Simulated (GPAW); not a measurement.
Consider AlHO2 (delta-AlOOH, Pmn2_1).

```
Al O H
1.0
     2.83203    0.00000    0.00000
     0.00000    4.22417    0.00000
     0.00000    0.00000    4.71247
Al O H
2 4 2
Direct
  0.50000 0.27490 0.50000
  0.00000 0.72510 0.00000
  0.50000 0.99920 0.85300
  0.00000 0.00080 0.35300
  0.50000 0.49870 0.15600
  0.00000 0.50130 0.65600
  0.50000 0.19980 0.98340
  0.00000 0.80020 0.48340
```

Absorber: atom 1, with 2 O at 1.86 Å, 1 O at 1.88 Å, 2 O at 1.96 Å and 1 O at 2.03 Å (distorted octahedral, site symmetry m). Method: GPAW, LDA, full core hole (charged cell), 16-atom cell with 5.1 Å between holes, 5×5×5 k points, dipole transitions, Gaussian full width 0.9 eV up to 4 eV, rising linearly to 3.5 eV at 25 eV.

**Question.** What does the Al K edge look like?

Main maxima up to 24 eV above the zero (height): 1.6 eV (0.21), 4.5 eV (3.37) and 7.5 eV (2.29). A K edge sees empty p states on the absorber. The total-energy difference plus the lowest empty eigenvalue puts the zero at 1567.04 eV. One term is added: -13.88 eV, since the hole is spin-paired here and a spin-polarised one costs that much less in the free atom (computed apart). The photon energy is then 1553.16 eV. The tabulated edge of the element is 1559 eV. The functional and the charged cell's background leave an error in such absolute values: in the free atom LDA prices this hole 7.2 eV below PBE (computed apart), and PBE is itself good to a few eV.

The Al K spectrum (energy from the lowest empty level; intensity scaled to a mean of 1 over the first 20 eV; polarised curves are means over the symmetry-equivalent atoms):

| E (eV) | isotropic | ε ∥ x | ε ∥ y | ε ∥ z |
| --- | --- | --- | --- | --- |
| -2.00 | 0.00 | 0.00 | 0.00 | 0.00 |
| -1.25 | 0.00 | 0.00 | 0.00 | 0.00 |
| -0.50 | 0.00 | 0.00 | 0.00 | 0.00 |
| 0.25 | 0.02 | 0.00 | 0.03 | 0.01 |
| 1.00 | 0.10 | 0.02 | 0.22 | 0.07 |
| 1.75 | 0.20 | 0.03 | 0.47 | 0.12 |
| 2.50 | 0.20 | 0.03 | 0.43 | 0.15 |
| 3.25 | 1.64 | 0.65 | 2.16 | 2.11 |
| 4.00 | 3.08 | 2.42 | 3.28 | 3.56 |
| 4.75 | 3.24 | 2.74 | 3.36 | 3.61 |
| 5.50 | 1.98 | 1.92 | 1.85 | 2.16 |
| 6.25 | 1.63 | 1.97 | 1.23 | 1.70 |
| 7.00 | 2.13 | 2.61 | 1.84 | 1.93 |
| 7.75 | 2.26 | 3.24 | 1.78 | 1.77 |
| 8.50 | 1.87 | 2.78 | 1.45 | 1.36 |
| 9.25 | 1.24 | 1.53 | 1.30 | 0.89 |
| 10.00 | 0.83 | 0.84 | 0.98 | 0.68 |
| 10.75 | 0.64 | 0.64 | 0.61 | 0.67 |
| 11.50 | 0.48 | 0.51 | 0.35 | 0.57 |
| 12.25 | 0.36 | 0.48 | 0.25 | 0.36 |
| 13.00 | 0.37 | 0.55 | 0.30 | 0.26 |
| 13.75 | 0.43 | 0.59 | 0.40 | 0.28 |
| 14.50 | 0.46 | 0.55 | 0.46 | 0.36 |
| 15.25 | 0.49 | 0.49 | 0.51 | 0.47 |
| 16.00 | 0.52 | 0.43 | 0.55 | 0.57 |
| 16.75 | 0.52 | 0.39 | 0.56 | 0.61 |
| 17.50 | 0.50 | 0.34 | 0.54 | 0.60 |
| 18.25 | 0.48 | 0.33 | 0.52 | 0.59 |
| 19.00 | 0.49 | 0.35 | 0.49 | 0.62 |
| 19.75 | 0.51 | 0.40 | 0.46 | 0.66 |
| 20.50 | 0.53 | 0.46 | 0.45 | 0.68 |
| 21.25 | 0.54 | 0.51 | 0.46 | 0.65 |
| 22.00 | 0.54 | 0.53 | 0.50 | 0.58 |
| 22.75 | 0.53 | 0.52 | 0.55 | 0.51 |
| 23.50 | 0.51 | 0.51 | 0.58 | 0.45 |
| 24.25 | 0.51 | 0.50 | 0.62 | 0.42 |
| 25.00 | 0.53 | 0.51 | 0.66 | 0.43 |
| 25.75 | 0.56 | 0.52 | 0.71 | 0.46 |
| 26.50 | 0.58 | 0.52 | 0.73 | 0.50 |
| 27.25 | 0.58 | 0.50 | 0.70 | 0.52 |
| 28.00 | 0.54 | 0.46 | 0.63 | 0.51 |

The holes are only 5.1 Å apart, so the shape is probably not converged with cell size; no larger cell was run here. The mesh is coarse (0.30 Å⁻¹ between points), so small maxima may be mesh ripples. The structure is a published determination, not relaxed.

What the underlying runs cost (GPAW, LDA, AlHO2, cutoff 500 eV), all on 2 MPI ranks of Arm Neoverse V1, shared host:

| run | atoms | k-mesh | spectrum's k-mesh | empty bands | core hole | wall time |
| --- | --- | --- | --- | --- | --- | --- |
| SCF | 8 | 9×6×5 | – | – | – | 31 s |
| core-level spectrum | 16 | 4×4×4 | 5×5×5 | 70 | FCH | 5.6 min |

[Banner, clock and machine lines of the logs are left out without a mark of their own.]

[Logs are printed without paths, hosts, clocks, repeated set-up lines and the standing remarks that a program may print on its own settings, such as how far it seeks lower states.]

[Hosts, paths, dates, database ids (printed as entryN), source tags and the programs' standing remarks are cut or masked in the printed files.]

[Lists of maxima count a maximum above −3 eV only where it reaches 4 % of the highest in the window and stands out from its surroundings by 2 % of it (1.5 % where it reaches 55 %); shoulders and weaker maxima are passed over, and of the rest the first, up to two pre-edge ones and the few strongest are named.]
